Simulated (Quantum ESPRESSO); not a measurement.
# Magnetic state of GdIn3 from several starts

Wanted: the moments of GdIn3 and the energy of each order that was tried.

Calculated with Quantum ESPRESSO 7.5; PBE with U = 4.8 eV on Gd f (atomic projectors); plane waves with SSSP 1.3 efficiency PBE potentials, no spin-orbit coupling.

## 1. Starting point

It takes space group Pm-3m (No. 221, cubic). The conventional cell has a = 4.639 Å, b = 4.639 Å, c = 4.639 Å, α = 90.00°, β = 90.00°, γ = 90.00°. Gd has 12 In at 3.28 Å nearest. Nearest to In lie 4 Gd at 3.28 Å and 8 In at 3.28 Å. Farther neighbours are not listed.

The cell comes from Materials Project 2023-11-01, a database of computed structures, and need not be the stable phase.

## 2. Run 1 (ferro +)

The signs are those of the starting moments on the seeded atoms, the atoms that are given a moment.

File pw.in:

```
&CONTROL
  calculation = 'scf'
  prefix = 'pwscf'
  outdir = './tmp'
  pseudo_dir = './pseudo'
  disk_io = 'nowf'
/
&SYSTEM
  ibrav = 0
  celldm(1) = 8
  nat = 4
  ntyp = 2
  ecutwfc = 50
  ecutrho = 400
  nbnd = 41
  occupations = 'smearing'
  smearing = 'fd'
  degauss = 0.00734986
  nspin = 2
  starting_magnetization(1) = 0.3889
  starting_magnetization(2) = 0
/
&ELECTRONS
  conv_thr = 8d-09
  electron_maxstep = 150
  mixing_beta = 0.3
/
ATOMIC_SPECIES
Gd    157.2500 Gd.paw.z_18.atompaw.wentzcovitch.v1.2.upf
In    114.8180 In.pbe-dn-rrkjus_psl.0.2.2.UPF
CELL_PARAMETERS alat
   1.0958853136559    0.0000000000000    0.0000000000000
   0.0000000000000    1.0958853136559    0.0000000000000
   0.0000000000000    0.0000000000000    1.0958853136559
ATOMIC_POSITIONS crystal
Gd      0.0000000000    0.0000000000    0.0000000000
In      0.5000000000    0.0000000000    0.5000000000
In      0.0000000000    0.5000000000    0.5000000000
In      0.5000000000    0.5000000000    0.0000000000
K_POINTS automatic
6 6 6 0 0 0
HUBBARD {atomic}
U Gd-4f 4.8000
```

Launch:

```
> OMP_NUM_THREADS=1 mpirun -n 4 pw.x -nk 4 -in pw.in > pw.out
```

Output:

```text
Program PWSCF v.7.5 starts

     file Gd.paw.z_18.atompaw.wentzcovitch.v1.2.upf: wavefunction(s)  6S 0P 5D 0D 4F 0F renormalized
     file In.pbe-dn-rrkjus_psl.0.2.2.UPF: wavefunction(s)  5S renormalized
     Message from routine setup:
     using ibrav=0 with symmetry is DISCOURAGED, use correct ibrav instead

     K-points division:     npool     =       4
     Subspace diagonalization in iterative solution of the eigenvalue problem:

     G-vector sticks info
     --------------------
     sticks:   dense  smooth     PW     G-vecs:    dense   smooth      PW
     Sum        2449    1225    357                91047    32231    5185

     Using Slab Decomposition

     bravais-lattice index     =            0
     lattice parameter (alat)  =       8.0000  a.u.
     unit-cell volume          =     673.8532 (a.u.)^3
     number of atoms/cell      =            4
     number of atomic types    =            2
     number of electrons       =        57.00
     number of Kohn-Sham states=           41
     kinetic-energy cutoff     =      50.0000  Ry
     charge density cutoff     =     400.0000  Ry
     scf convergence threshold =      8.0E-09
     mixing beta               =       0.3000
     number of iterations used =            8  plain     mixing
     Exchange-correlation= PBE
                           (   1   4   3   4   0   0   0)
     Hubbard projectors: atomic
     Hubbard parameters of DFT+U (Dudarev formulation) in eV:
     U(Gd-4f) =  4.8000

     Internal variables: lda_plus_u =T, lda_plus_u_kind = 0

     Internal variables: orbital_resolved =F, hub_pot_fix =F, apply_U = F

     celldm(1)=   8.000000  celldm(2)=   0.000000  celldm(3)=   0.000000
     celldm(4)=   0.000000  celldm(5)=   0.000000  celldm(6)=   0.000000

     crystal axes: (cart. coord. in units of alat)
               a(1) = (   1.095885   0.000000   0.000000 )
               a(2) = (   0.000000   1.095885   0.000000 )
               a(3) = (   0.000000   0.000000   1.095885 )

     reciprocal axes: (cart. coord. in units 2 pi/alat)
               b(1) = (  0.912504  0.000000  0.000000 )
               b(2) = (  0.000000  0.912504  0.000000 )
               b(3) = (  0.000000  0.000000  0.912504 )

     PseudoPot. # 1 for Gd read from file:
     Gd.paw.z_18.atompaw.wentzcovitch.v1.2.upf
     Pseudo is Projector augmented-wave + core cor, Zval = 18.0
     Generated using ATOMPAW code
     Shape of augmentation charge: BESSEL
     Using radial grid of 1110 points,  8 beta functions with:
                l(1) =   0
                l(2) =   0
                l(3) =   1
                l(4) =   1
                l(5) =   2
                l(6) =   2
                l(7) =   3
                l(8) =   3
     Q(r) pseudized with 0 coefficients

     PseudoPot. # 2 for In read from file:
     In.pbe-dn-rrkjus_psl.0.2.2.UPF
     Pseudo is Ultrasoft + core correction, Zval = 13.0
     Generated using "atomic" code by A. Dal Corso  v.5.0.99 svn rev. 10869
     Using radial grid of 1241 points,  6 beta functions with:
                l(1) =   0
                l(2) =   0
                l(3) =   1
                l(4) =   1
                l(5) =   2
                l(6) =   2
     Q(r) pseudized with 0 coefficients

     atomic species   valence    mass     pseudopotential
     Gd               18.00   157.25000     Gd( 1.00)
     In               13.00   114.81800     In( 1.00)

     Starting magnetic structure
     atomic species   magnetization
     Gd              0.389
     In              0.000

     48 Sym. Ops., with inversion, found

   Cartesian axes

     site n.     atom                  positions (alat units)
         1        Gd     tau(   1) = (   0.0000000   0.0000000   0.0000000  )
         2        In     tau(   2) = (   0.5479427   0.0000000   0.5479427  )
         3        In     tau(   3) = (   0.0000000   0.5479427   0.5479427  )
         4        In     tau(   4) = (   0.5479427   0.5479427   0.0000000  )

     number of k points=    20  Fermi-Dirac smearing, width (Ry)=  0.0073
                       cart. coord. in units 2pi/alat
        k(    1) = (   0.0000000   0.0000000   0.0000000), wk =   0.0046296
        k(    2) = (   0.0000000   0.0000000   0.1520840), wk =   0.0277778
        k(    3) = (   0.0000000   0.0000000   0.3041681), wk =   0.0277778
        k(    4) = (   0.0000000   0.0000000  -0.4562521), wk =   0.0138889
        k(    5) = (   0.0000000   0.1520840   0.1520840), wk =   0.0555556
        [... 15 further k-points ...]

     Dense  grid:    91047 G-vectors     FFT dimensions: (  60,  60,  60)

     Smooth grid:    32231 G-vectors     FFT dimensions: (  40,  40,  40)

     Generating pointlists ...
     new r_m :   0.3196 (alat units)  2.5572 (a.u.) for type    1
     new r_m :   0.3196 (alat units)  2.5572 (a.u.) for type    2

     Initial potential from superposition of free atoms

     starting charge      56.9837, renormalised to      57.0000

     STARTING HUBBARD OCCUPATIONS:

     =================== HUBBARD OCCUPATIONS ===================
     ------------------------ ATOM    1 ------------------------
     Tr[ns(  1)] (up, down, total) =   7.00000  0.00000  7.00000
     Atomic magnetic moment for atom   1 =   7.00000
     [... lines left out ...]
     Number of occupied Hubbard levels =    7.0000

     Atomic wfc used for Hubbard projectors are NOT orthogonalized

     Starting wfcs are   59 randomized atomic wfcs
     Checking if some PAW data can be deallocated...

     Self-consistent Calculation

     iteration #  1     ecut=    50.00 Ry     beta= 0.30
     Davidson diagonalization with overlap
     ethr =  1.00E-02,  avg # of iterations =  4.2

     =================== HUBBARD OCCUPATIONS ===================
     ------------------------ ATOM    1 ------------------------
     Tr[ns(  1)] (up, down, total) =   7.00947  0.08563  7.09510
     Atomic magnetic moment for atom   1 =   6.92384
     [... lines left out ...]
     Number of occupied Hubbard levels =    7.0951

     Threshold (ethr) on eigenvalues was too large:
     Diagonalizing with lowered threshold

     Davidson diagonalization with overlap
     ethr =  5.20E-04,  avg # of iterations =  3.7

     total energy              =   -1118.50949809 Ry
     estimated scf accuracy    <       0.30420464 Ry

     total magnetization       =     7.44 Bohr mag/cell
     absolute magnetization    =     7.71 Bohr mag/cell

     iteration #  2     ecut=    50.00 Ry     beta= 0.30
     Davidson diagonalization with overlap
     ethr =  5.34E-04,  avg # of iterations =  2.0

     total energy              =   -1118.61062171 Ry
     estimated scf accuracy    <       0.13370642 Ry

     total magnetization       =     7.39 Bohr mag/cell
     absolute magnetization    =     7.58 Bohr mag/cell

     iteration #  3     ecut=    50.00 Ry     beta= 0.30
     Davidson diagonalization with overlap
     ethr =  2.35E-04,  avg # of iterations =  1.6

     total energy              =   -1118.64514960 Ry
     estimated scf accuracy    <       0.03123147 Ry

     total magnetization       =     7.29 Bohr mag/cell
     absolute magnetization    =     7.49 Bohr mag/cell

     [... further iterations left out ...]

     iteration #  8     ecut=    50.00 Ry     beta= 0.30
     Davidson diagonalization with overlap
     ethr =  6.45E-09,  avg # of iterations =  4.7

     total energy              =   -1118.64900730 Ry
     estimated scf accuracy    <       0.00000482 Ry

     total magnetization       =     7.15 Bohr mag/cell
     absolute magnetization    =     7.32 Bohr mag/cell

     iteration #  9     ecut=    50.00 Ry     beta= 0.30
     Davidson diagonalization with overlap
     ethr =  6.45E-09,  avg # of iterations =  2.1

     total energy              =   -1118.64900798 Ry
     estimated scf accuracy    <       0.00000058 Ry

     total magnetization       =     7.15 Bohr mag/cell
     absolute magnetization    =     7.32 Bohr mag/cell

     iteration # 10     ecut=    50.00 Ry     beta= 0.30
     Davidson diagonalization with overlap
     ethr =  1.02E-09,  avg # of iterations =  4.3

     total energy              =   -1118.64900861 Ry
     estimated scf accuracy    <       0.00000008 Ry

     total magnetization       =     7.14 Bohr mag/cell
     absolute magnetization    =     7.31 Bohr mag/cell

     iteration # 11     ecut=    50.00 Ry     beta= 0.30
     Davidson diagonalization with overlap
     ethr =  1.42E-10,  avg # of iterations =  4.2

     Magnetic moment per site  (integrated on atomic sphere of radius R)
     atom   1 (R=0.320)  charge= 16.0518  magn=  7.1298
     atom   2 (R=0.320)  charge= 11.8649  magn= -0.0174
     atom   3 (R=0.320)  charge= 11.8649  magn= -0.0174
     atom   4 (R=0.320)  charge= 11.8649  magn= -0.0174

     End of self-consistent calculation

     =================== HUBBARD OCCUPATIONS ===================
     ------------------------ ATOM    1 ------------------------
     Tr[ns(  1)] (up, down, total) =   7.01049  0.02547  7.03596
     Atomic magnetic moment for atom   1 =   6.98502
     [... lines left out ...]
     Number of occupied Hubbard levels =    7.0360

     [... lines left out ...]
     the Fermi energy is    12.2696 ev

!    total energy              =   -1118.64900866 Ry
     estimated scf accuracy    <          5.6E-09 Ry
     smearing contrib. (-TS)   =      -0.00373466 Ry
     internal energy E=F+TS    =   -1118.64527400 Ry

     The total energy is F=E-TS. E is the sum of the following terms:
     one-electron contribution =    -213.64020112 Ry
     hartree contribution      =     156.82514913 Ry
     xc contribution           =    -166.67217385 Ry
     ewald contribution        =    -429.59915853 Ry
     Hubbard energy            =       0.00262266 Ry
     one-center paw contrib.   =    -465.56151230 Ry

     total magnetization       =     7.14 Bohr mag/cell
     absolute magnetization    =     7.31 Bohr mag/cell

     convergence has been achieved in  11 iterations

=------------------------------------------------------------------------------=
   JOB DONE.
=------------------------------------------------------------------------------=
```

Run time: 57 s. Hardware: 4 MPI ranks of Intel Xeon Platinum 8375C at 2.90GHz (Ice Lake), shared host; peak memory 1.4 GiB.

Spin moment in the atom's sphere by atom:

| atom | spin moment in the atom's sphere (μB) |
| --- | --- |
| Gd1 | 7.13 |
| In2 | -0.02 |
| In3 | -0.02 |
| In4 | -0.02 |

This step gave:

| Quantity | Value |
| --- | --- |
| smearing term TS | 0.05081 eV |
| magnetization | 7.145 μB |
| absolute magnetization | 7.313 μB |
| final state | ferromagnetic |

(Part 1 of 3 ends here.)

[Logs and program files are shortened in this print: banners, set-up blocks, solver, clock and traceback lines can be left out without a mark of their own.]

[Logs are printed without paths, hosts, clocks, repeated set-up lines and the standing remarks that a program may print on its own settings, such as how far it seeks lower states.]

[Hosts, paths, dates, database ids (printed as entryN), source tags and the programs' standing remarks are cut or masked in the printed files.]

[Where a cell is said to come from a database of computed structures, the database is the Materials Project.]
